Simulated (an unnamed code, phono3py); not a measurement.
# CaF2 (Fluorite, Fm-3m): solver, mesh and scattering choices in phono3py, part 3 of 5

Aim: with force constants in hand, see how mesh, solver, isotopes and boundaries change the conductivity of CaF2 (Fluorite).

Experimental results on record:
- thermal conductivity 9.76 W/m/K near room temperature (given in “Predicting the lattice thermal conductivity of solids by solving the Boltzmann transport equation: AFLOW - AAPL an automated, accurate and efficient framework”, 2017, arXiv:1611.05481)

phono3py 4.10.0; DFT LDA, scalar-relativistic, plane waves, PAW; phono3py on the unnamed code's force constants.

So far, κ at 300 K (W/m/K): step 2 (relaxation-time solution) 14.4; step 10 (q-mesh of the transport sums 23×23×23) 14.6; step 11 (q-mesh of the transport sums 29×29×29) 14.7; step 13 (boundary mean free path 0.1 micrometre) 11.8; step 14 (boundary mean free path 100 micrometre) 14.4.

## 15. Direct solution of the linearised equation, third order supercell 3×3×3, supercell 6×6×6

Solving the linearised equation directly keeps the heat that normal processes pass on between modes; it is dearer, so the mesh may be smaller.

The input, phono3py.yaml:

```yaml
phono3py:
  version: "4.10.0"
  frequency_unit_conversion_factor: 15.633302
  symmetry_tolerance: 1.00000e-05

physical_unit:
  atomic_mass: "AMU"
  length: "angstrom"

space_group:
  type: "Fm-3m"
  number: 225
  Hall_symbol: "-F 4 2 3"

primitive_matrix:
- [  1.000000000000000,  0.000000000000000,  0.000000000000000 ]
- [  0.000000000000000,  1.000000000000000,  0.000000000000000 ]
- [  0.000000000000000,  0.000000000000000,  1.000000000000000 ]

supercell_matrix:
- [   3,   0,   0 ]
- [   0,   3,   0 ]
- [   0,   0,   3 ]

# [primitive_cell block left out]
unit_cell:
  lattice:
  - [     0.000000000000000,     2.662982347800000,     2.662982347800000 ] # a
  - [     2.662982347800000,     0.000000000000000,     2.662982347800000 ] # b
  - [     2.662982347800000,     2.662982347800000,     0.000000000000000 ] # c
  points:
  - symbol: Ca # 1
    coordinates: [  0.000000000000000,  0.000000000000000,  0.000000000000000 ]
    mass: 40.078000
    reduced_to: 1
  - symbol: F # 2
    coordinates: [  0.250000000000000,  0.250000000000000,  0.250000000000000 ]
    mass: 18.998403
    reduced_to: 2
  - symbol: F # 3
    coordinates: [  0.750000000000000,  0.750000000000000,  0.750000000000000 ]
    mass: 18.998403
    reduced_to: 3

# [supercell block left out]
phonon_supercell_matrix:
- [   6,   0,   0 ]
- [   0,   6,   0 ]
- [   0,   0,   6 ]

# [phonon_primitive_cell block left out]
# [phonon_supercell block left out]
nac:
  born_effective_charge:
  - # 1 (Ca)
    - [  2.380646488615054,  0.000000000000000,  0.000000000000000 ]
    - [  0.000000000000000,  2.380646488615054,  0.000000000000000 ]
    - [  0.000000000000000,  0.000000000000000,  2.380646488615054 ]
  - # 2 (F)
    - [ -1.190323244307527,  0.000000000000000,  0.000000000000000 ]
    - [  0.000000000000000, -1.190323244307527,  0.000000000000000 ]
    - [  0.000000000000000,  0.000000000000000, -1.190323244307527 ]
  - # 3 (F)
    - [ -1.190323244307527,  0.000000000000000,  0.000000000000000 ]
    - [  0.000000000000000, -1.190323244307527,  0.000000000000000 ]
    - [  0.000000000000000,  0.000000000000000, -1.190323244307527 ]
  dielectric_constant:
    - [  2.369497938659222,  0.000000000000000,  0.000000000000000 ]
    - [  0.000000000000000,  2.369497938659222,  0.000000000000000 ]
    - [  0.000000000000000,  0.000000000000000,  2.369497938659222 ]
  unit_conversion_factor: 14.399645
```

Launch:

```bash
> phono3py phono3py.yaml --mesh 15 15 15 --lbte --isotope --ts 100 300 600
```

What it wrote:

```text
[banner, memory and clock lines left out]
Rust backend (phonors) using rayon (16 threads).
Running in phono3py.load mode.
Spglib version 2.8.0
----------------------------- General settings -----------------------------
Run mode: conductivity-LBTE
HDF5 data compression filter: gzip
Crystal structure was read from "phono3py.yaml".
Supercell (dim): [3 3 3]
Phonon supercell (dim-fc2): [6 6 6]
Primitive matrix:
  [1. 0. 0.]
  [0. 1. 0.]
  [0. 0. 1.]
Spacegroup: Fm-3m (225)
Use -v option to watch primitive cell, unit cell, and supercell structures.
NAC parameters were read from "phono3py.yaml".
fc3 was read from "fc3.hdf5".
fc2 was read from "fc2.hdf5".
----------------------------- Force constants ------------------------------
Max drift of fc3: -0.00000000 (xzx) -0.00000000 (xzx) -0.00000000 (xxz)
Max drift of fc2: -0.00000000 (zz) -0.00000000 (zz)
--------------------------- Calculation settings ---------------------------
Non-analytical term correction (NAC): True
NAC unit conversion factor:  14.39964
BZ integration: Tetrahedron-method
Temperatures: 100.0  300.0  600.0
Cutoff frequency: 0.01
Mesh sampling: [ 15 15 15 ]
Generating grid system ... [ 15 15 15 ]
fc3-r2q-transformation over three atoms: True
--------------------------- Phonon calculations ----------------------------
  PRB 50, 13035(R) (1994), PRB 55, 10355 (1997)
  G-cutoff distance: 1.24, Number of G-points: 307, Lambda: 0.20
Running harmonic phonon calculations...
------------------- Lattice thermal conductivity (LBTE) -------------------
Running heat capacity calculations...
Running velocity calculations...
Running isotope scattering calculations with tetrahedron method...
======================= Grid point 0 (1/120) =======================
q-point: ( 0.00  0.00  0.00)
Boundary mean free path (millimeter): 1000.000
Mass variance parameters: 2.98e-04 0.00e+00 0.00e+00
Number of triplets: 120
Frequency     group velocity (x, y, z)     |gv|
  -0.000   (   0.000    0.000    0.000)    0.000
   0.000   (   0.000    0.000    0.000)    0.000
   0.000   (   0.000    0.000    0.000)    0.000
   8.321   (   0.000    0.000    0.000)    0.000
   8.321   (   0.000    0.000    0.000)    0.000
   8.321   (   0.000    0.000    0.000)    0.000
  10.162   (   0.000    0.000    0.000)    0.000
  10.162   (   0.000    0.000    0.000)    0.000
  10.162   (   0.000    0.000    0.000)    0.000
======================= Grid point 1 (2/120) =======================
q-point: ( 0.07  0.00  0.00)
Boundary mean free path (millimeter): 1000.000
Mass variance parameters: 2.98e-04 0.00e+00 0.00e+00
Number of triplets: 344
Frequency     group velocity (x, y, z)     |gv|
   0.864   ( -22.753   22.753   22.753)   39.409
   0.864   ( -22.753   22.753   22.753)   39.409
   1.445   ( -38.294   38.294   38.294)   66.328
   8.325   (  -0.303    0.303    0.303)    0.525
   8.325   (  -0.303    0.303    0.303)    0.525
  10.132   (   1.669   -1.669   -1.669)    2.891
  10.134   (   1.515   -1.515   -1.515)    2.624
[...]
[117 grid points left out]
======================= Grid point 802 (120/120) =======================
q-point: (-0.27  0.47  0.20)
Boundary mean free path (millimeter): 1000.000
Mass variance parameters: 2.98e-04 0.00e+00 0.00e+00
Number of triplets: 904
Frequency     group velocity (x, y, z)     |gv|
[...]
5.671   (  -9.201   -5.700   -0.000)   10.823
   6.086   (  11.963    1.061   -0.000)   12.010
   7.812   ( -10.257   26.900    0.000)   28.789
   7.998   (   0.699   -8.061   -0.000)    8.091
   8.716   (   2.130   12.131    0.000)   12.317
   9.017   (  -1.145  -28.704   -0.000)   28.727
  10.914   (   3.036    2.948    0.000)    4.231
  11.688   (   0.482   -2.137   -0.000)    2.191
=================== End of collection of collisions ===================
- Collision matrix shape (1, 3, 120, 9, 3, 120, 9, 3)
- Averaging collision matrix elements by phonon degeneracy [0.133s]
- Making collision matrix symmetric (Rust) [0.013s]
Diagonalize by scipy.linalg.lapack.dsyev sum=6.5e+01 d=-1.4e-14 [73.553s]
Pinv by ignoring 1014/3240 dims under abs(eig)<1.0e-08 (np.dot) [0.014s]
----------- Thermal conductivity (W/m-k) with tetrahedron method -----------
#  T(K)        xx         yy         zz         yz         xz         xy
  100.0      55.623     55.623     55.623      0.000     -0.000     -0.000
  (RTA)      53.272     53.272     53.272      0.000     -0.000     -0.000
Diagonalize by scipy.linalg.lapack.dsyev sum=1.7e+02 d=-5.7e-14 [73.143s]
Pinv by ignoring 1014/3240 dims under abs(eig)<1.0e-08 (np.dot) [0.015s]
#  T(K)        xx         yy         zz         yz         xz         xy
  300.0      14.667     14.667     14.667      0.000     -0.000     -0.000
  (RTA)      14.084     14.084     14.084      0.000     -0.000     -0.000
Diagonalize by scipy.linalg.lapack.dsyev sum=3.3e+02 d=0.0e+00 [73.434s]
Pinv by ignoring 1014/3240 dims under abs(eig)<1.0e-08 (np.dot) [0.012s]
#  T(K)        xx         yy         zz         yz         xz         xy
  600.0       7.292      7.292      7.292      0.000     -0.000     -0.000
  (RTA)       7.017      7.017      7.017      0.000     -0.000     -0.000
Thermal conductivity related properties were written into
"kappa-m151515.hdf5".
Eigenvalues of collision matrix were written into "coleigs-m151515.hdf5"
Summary of calculation was written in "phono3py.yaml".
```

Elapsed: 4.2 min, on 16 threads of Arm Neoverse N1, shared host; peak memory 0.45 GiB.

Numbers from this step:

```yaml
kappa_at_300_k: 14.67 W/m/K
kappa_xx_yy_zz_at_300_k: 14.67, 14.67, 14.67 W/m/K
```

W/m/K. Kappa, by row:

```
T (K)     xx     yy     zz  yz  xz  xy  RTA mean
  100  55.62  55.62  55.62   0   0   0     53.27
  300  14.67  14.67  14.67   0   0   0     14.08
  600  7.292  7.292  7.292   0   0   0     7.017
```

On this mesh the direct solution gives 14.7 W/(m K) at 300 K, against 14.1 in the relaxation-time approximation.

## 16. Adding coherences, third order supercell 3×3×3, supercell 6×6×6

Close branches can carry heat by tunnelling between them, which the particle picture leaves out.

phono3py.yaml is that of step 15.

Launch:

```bash
> phono3py phono3py.yaml --mesh 21 21 21 --br --isotope --tt smm19 --ts 100 150 200 300 400 500 600 800
```

What it wrote:

```text
[banner, memory and clock lines left out]
Rust backend (phonors) using rayon (16 threads).
Running in phono3py.load mode.
Spglib version 2.8.0
----------------------------- General settings -----------------------------
Run mode: conductivity-RTA
HDF5 data compression filter: gzip
Crystal structure was read from "phono3py.yaml".
Supercell (dim): [3 3 3]
Phonon supercell (dim-fc2): [6 6 6]
Primitive matrix:
  [1. 0. 0.]
  [0. 1. 0.]
  [0. 0. 1.]
Spacegroup: Fm-3m (225)
Use -v option to watch primitive cell, unit cell, and supercell structures.
NAC parameters were read from "phono3py.yaml".
fc3 was read from "fc3.hdf5".
fc2 was read from "fc2.hdf5".
----------------------------- Force constants ------------------------------
Max drift of fc3: -0.00000000 (xzx) -0.00000000 (xzx) -0.00000000 (xxz)
Max drift of fc2: -0.00000000 (zz) -0.00000000 (zz)
--------------------------- Calculation settings ---------------------------
Non-analytical term correction (NAC): True
NAC unit conversion factor:  14.39964
BZ integration: Tetrahedron-method
Temperature:  100.0  150.0  200.0  300.0  400.0 ... 800.0
Cutoff frequency: 0.01
Mesh sampling: [ 21 21 21 ]
Generating grid system ... [ 21 21 21 ]
fc3-r2q-transformation over three atoms: True
Optional transport type: SMM19
--------------------------- Phonon calculations ----------------------------
  PRB 50, 13035(R) (1994), PRB 55, 10355 (1997)
  G-cutoff distance: 1.24, Number of G-points: 307, Lambda: 0.20
Running harmonic phonon calculations...
-------------------- Lattice thermal conductivity (RTA) --------------------
Running heat capacity calculations...
Running velocity calculations...
Running isotope scattering calculations with tetrahedron method...
======================= Grid point 0 (1/286) =======================
q-point: ( 0.00  0.00  0.00)
Boundary mean free path (millimeter): 1000.000
Mass variance parameters: 2.98e-04 0.00e+00 0.00e+00
Number of triplets: 286
Frequency     group velocity (x, y, z)     |gv|
  -0.000   (   0.000    0.000    0.000)    0.000
   0.000   (   0.000    0.000    0.000)    0.000
   0.000   (   0.000    0.000    0.000)    0.000
   8.321   (   0.000    0.000    0.000)    0.000
   8.321   (   0.000    0.000    0.000)    0.000
   8.321   (   0.000    0.000    0.000)    0.000
  10.162   (   0.000    0.000    0.000)    0.000
  10.162   (   0.000    0.000    0.000)    0.000
  10.162   (   0.000    0.000    0.000)    0.000
======================= Grid point 1 (2/286) =======================
q-point: ( 0.05  0.00  0.00)
Boundary mean free path (millimeter): 1000.000
Mass variance parameters: 2.98e-04 0.00e+00 0.00e+00
Number of triplets: 891
Frequency     group velocity (x, y, z)     |gv|
   0.619   ( -22.942   22.942   22.942)   39.737
   0.619   ( -22.942   22.942   22.942)   39.737
   1.033   ( -38.431   38.431   38.431)   66.564
   8.323   (  -0.173    0.173    0.173)    0.300
   8.323   (  -0.173    0.173    0.173)    0.300
  10.147   (   1.143   -1.143   -1.143)    1.979
  10.148   (   1.049   -1.049   -1.049)    1.817
[...]
[283 grid points left out]
======================= Grid point 2458 (286/286) =======================
q-point: ( 0.71  0.48  0.24)
Boundary mean free path (millimeter): 1000.000
Mass variance parameters: 2.98e-04 0.00e+00 0.00e+00
Number of triplets: 2431
Frequency     group velocity (x, y, z)     |gv|
[...]
5.620   (  -0.000   -0.729   -2.192)    2.310
   6.127   (   0.000    0.374    8.670)    8.678
   7.792   (  -0.000   26.337   -0.117)   26.338
   8.019   (   0.000  -13.683   -7.676)   15.689
   8.749   (   0.000   17.315    1.135)   17.352
   8.956   (  -0.000  -27.356    1.003)   27.374
  10.930   (  -0.000    1.725    1.767)    2.470
  11.689   (   0.000   -2.212   -0.310)    2.233
=================== End of collection of collisions ===================
----------- Thermal conductivity (W/m-k) with tetrahedron method -----------
#          T(K)        xx         yy         zz         yz         xz         xy
K_intra   100.0      55.243     55.243     55.243      0.000     -0.000     -0.000
K_intra   150.0      30.799     30.799     30.799      0.000     -0.000     -0.000
K_intra   200.0      22.098     22.098     22.098      0.000     -0.000     -0.000
K_intra   300.0      14.439     14.439     14.439      0.000     -0.000     -0.000
K_intra   400.0      10.791     10.791     10.791      0.000     -0.000     -0.000
K_intra   500.0       8.627      8.627      8.627      0.000     -0.000     -0.000
K_intra   600.0       7.189      7.189      7.189      0.000     -0.000     -0.000
K_intra   800.0       5.394      5.394      5.394      0.000     -0.000     -0.000

K_inter   100.0       0.334      0.334      0.334      0.000     -0.000     -0.000
K_inter   150.0       0.366      0.366      0.366      0.000      0.000     -0.000
K_inter   200.0       0.422      0.422      0.422      0.000      0.000     -0.000
K_inter   300.0       0.485      0.485      0.485      0.000      0.000     -0.000
K_inter   400.0       0.516      0.516      0.516      0.000      0.000     -0.000
K_inter   500.0       0.536      0.536      0.536      0.000      0.000     -0.000
K_inter   600.0       0.551      0.551      0.551      0.000      0.000     -0.000
K_inter   800.0       0.574      0.574      0.574      0.000     -0.000     -0.000

K_TOT     100.0      55.576     55.576     55.576      0.000     -0.000     -0.000
K_TOT     150.0      31.164     31.164     31.164      0.000     -0.000     -0.000
K_TOT     200.0      22.520     22.520     22.520      0.000     -0.000     -0.000
K_TOT     300.0      14.924     14.924     14.924      0.000     -0.000     -0.000
K_TOT     400.0      11.307     11.307     11.307      0.000     -0.000     -0.000
K_TOT     500.0       9.163      9.163      9.163      0.000     -0.000     -0.000
K_TOT     600.0       7.740      7.740      7.740      0.000     -0.000     -0.000
K_TOT     800.0       5.968      5.968      5.968      0.000     -0.000     -0.000

Thermal conductivity related properties were written into
"kappa-m212121.hdf5".
Summary of calculation was written in "phono3py.yaml".
```

It took 2.7 min on 16 threads; peak memory 0.43 GiB; 39 min of CPU time.

This step gave:

| Property | Result |
| --- | --- |
| κ at 300 K | 14.92 W/m/K |
| κ xx, yy, zz at 300 K | 14.92, 14.92, 14.92 W/m/K |

W/m/K. Kappa, by row:

| T (K) | xx | yy | zz | yz | xz | xy | intra mean | inter mean |
| --- | --- | --- | --- | --- | --- | --- | --- | --- |
| 100 | 55.58 | 55.58 | 55.58 | 0 | 0 | 0 | 55.24 | 0.3337 |
| 150 | 31.16 | 31.16 | 31.16 | 0 | 0 | 0 | 30.8 | 0.3659 |
| 200 | 22.52 | 22.52 | 22.52 | 0 | 0 | 0 | 22.1 | 0.4219 |
| 300 | 14.92 | 14.92 | 14.92 | 0 | 0 | 0 | 14.44 | 0.4851 |
| 400 | 11.31 | 11.31 | 11.31 | 0 | 0 | 0 | 10.79 | 0.5163 |
| 500 | 9.163 | 9.163 | 9.163 | 0 | 0 | 0 | 8.627 | 0.536 |
| 600 | 7.74 | 7.74 | 7.74 | 0 | 0 | 0 | 7.189 | 0.5508 |
| 800 | 5.968 | 5.968 | 5.968 | 0 | 0 | 0 | 5.394 | 0.5738 |

κ at 300 K goes from 14.4 in the base run to 14.9 W/(m K).

## 17. Gaussian smearing, third order supercell 3×3×3, supercell 6×6×6

A Gaussian replaces the tetrahedron method for energy conservation; its width must match the mesh.

phono3py.yaml is that of step 16.

Launch:

```bash
> phono3py phono3py.yaml --mesh 21 21 21 --br --isotope --sigma 0.03 --ts 100 300 600
```

What it wrote:

```text
[banner, memory and clock lines left out]
Rust backend (phonors) using rayon (16 threads).
Running in phono3py.load mode.
Spglib version 2.8.0
----------------------------- General settings -----------------------------
Run mode: conductivity-RTA
HDF5 data compression filter: gzip
Crystal structure was read from "phono3py.yaml".
Supercell (dim): [3 3 3]
Phonon supercell (dim-fc2): [6 6 6]
Primitive matrix:
  [1. 0. 0.]
  [0. 1. 0.]
  [0. 0. 1.]
Spacegroup: Fm-3m (225)
Use -v option to watch primitive cell, unit cell, and supercell structures.
NAC parameters were read from "phono3py.yaml".
fc3 was read from "fc3.hdf5".
fc2 was read from "fc2.hdf5".
----------------------------- Force constants ------------------------------
Max drift of fc3: -0.00000000 (xzx) -0.00000000 (xzx) -0.00000000 (xxz)
Max drift of fc2: -0.00000000 (zz) -0.00000000 (zz)
--------------------------- Calculation settings ---------------------------
Non-analytical term correction (NAC): True
NAC unit conversion factor:  14.39964
BZ integration: Smearing=0.03
Temperature:  100.0  300.0  600.0
Cutoff frequency: 0.01
Mesh sampling: [ 21 21 21 ]
Generating grid system ... [ 21 21 21 ]
fc3-r2q-transformation over three atoms: True
--------------------------- Phonon calculations ----------------------------
  PRB 50, 13035(R) (1994), PRB 55, 10355 (1997)
  G-cutoff distance: 1.24, Number of G-points: 307, Lambda: 0.20
Running harmonic phonon calculations...
-------------------- Lattice thermal conductivity (RTA) --------------------
Running heat capacity calculations...
Running velocity calculations...
Running isotope scattering calculations sigma=0.03...
======================= Grid point 0 (1/286) =======================
q-point: ( 0.00  0.00  0.00)
Boundary mean free path (millimeter): 1000.000
Mass variance parameters: 2.98e-04 0.00e+00 0.00e+00
Number of triplets: 286
Frequency     group velocity (x, y, z)     |gv|
  -0.000   (   0.000    0.000    0.000)    0.000
   0.000   (   0.000    0.000    0.000)    0.000
   0.000   (   0.000    0.000    0.000)    0.000
   8.321   (   0.000    0.000    0.000)    0.000
   8.321   (   0.000    0.000    0.000)    0.000
   8.321   (   0.000    0.000    0.000)    0.000
  10.162   (   0.000    0.000    0.000)    0.000
  10.162   (   0.000    0.000    0.000)    0.000
  10.162   (   0.000    0.000    0.000)    0.000
======================= Grid point 1 (2/286) =======================
q-point: ( 0.05  0.00  0.00)
Boundary mean free path (millimeter): 1000.000
Mass variance parameters: 2.98e-04 0.00e+00 0.00e+00
Number of triplets: 891
Frequency     group velocity (x, y, z)     |gv|
   0.619   ( -22.942   22.942   22.942)   39.737
   0.619   ( -22.942   22.942   22.942)   39.737
   1.033   ( -38.431   38.431   38.431)   66.564
   8.323   (  -0.173    0.173    0.173)    0.300
   8.323   (  -0.173    0.173    0.173)    0.300
  10.147   (   1.143   -1.143   -1.143)    1.979
  10.148   (   1.049   -1.049   -1.049)    1.817
[...]
[283 grid points left out]
======================= Grid point 2458 (286/286) =======================
q-point: ( 0.71  0.48  0.24)
Boundary mean free path (millimeter): 1000.000
Mass variance parameters: 2.98e-04 0.00e+00 0.00e+00
Number of triplets: 2431
Frequency     group velocity (x, y, z)     |gv|
[...]
5.620   (  -0.000   -0.729   -2.192)    2.310
   6.127   (   0.000    0.374    8.670)    8.678
   7.792   (  -0.000   26.337   -0.117)   26.338
   8.019   (   0.000  -13.683   -7.676)   15.689
   8.749   (   0.000   17.315    1.135)   17.352
   8.956   (  -0.000  -27.356    1.003)   27.374
  10.930   (  -0.000    1.725    1.767)    2.470
  11.689   (   0.000   -2.212   -0.310)    2.233
=================== End of collection of collisions ===================
----------- Thermal conductivity (W/m-k) for sigma=0.03 -----------
#  T(K)        xx         yy         zz         yz         xz         xy
  100.0      55.793     55.793     55.793      0.000     -0.000     -0.000
  300.0      14.509     14.509     14.509      0.000     -0.000     -0.000
  600.0       7.221      7.221      7.221      0.000     -0.000     -0.000

Thermal conductivity related properties and sigma 0.03
were written into "kappa-m212121-s0.03.hdf5".
Summary of calculation was written in "phono3py.yaml".
```

Wall time 2.5 min (16 threads); peak memory 0.43 GiB.

Numbers from this step:

| Item | Value |
| --- | --- |
| κ at 300 K | 14.51 W/m/K |
| κ xx, yy, zz at 300 K | 14.51, 14.51, 14.51 W/m/K |

W/m/K. Kappa, by row:

```
T (K)     xx     yy     zz  yz  xz  xy
  100  55.79  55.79  55.79   0   0   0
  300  14.51  14.51  14.51   0   0   0
  600  7.221  7.221  7.221   0   0   0
```

With a width of 0.03 THz κ at 300 K is 14.5 W/(m K), +0.5 % from the tetrahedron value.

(Part 3 of 5 ends here.)

[Logs are printed without paths, hosts, clocks, repeated set-up lines and the standing remarks that a program may print on its own settings, such as how far it seeks lower states.]

[Hosts, paths, dates, database ids (printed as entryN), source tags and the programs' standing remarks are cut or masked in the printed files.]

[A step with changed settings may run another functional than the one named; its input shows which.]
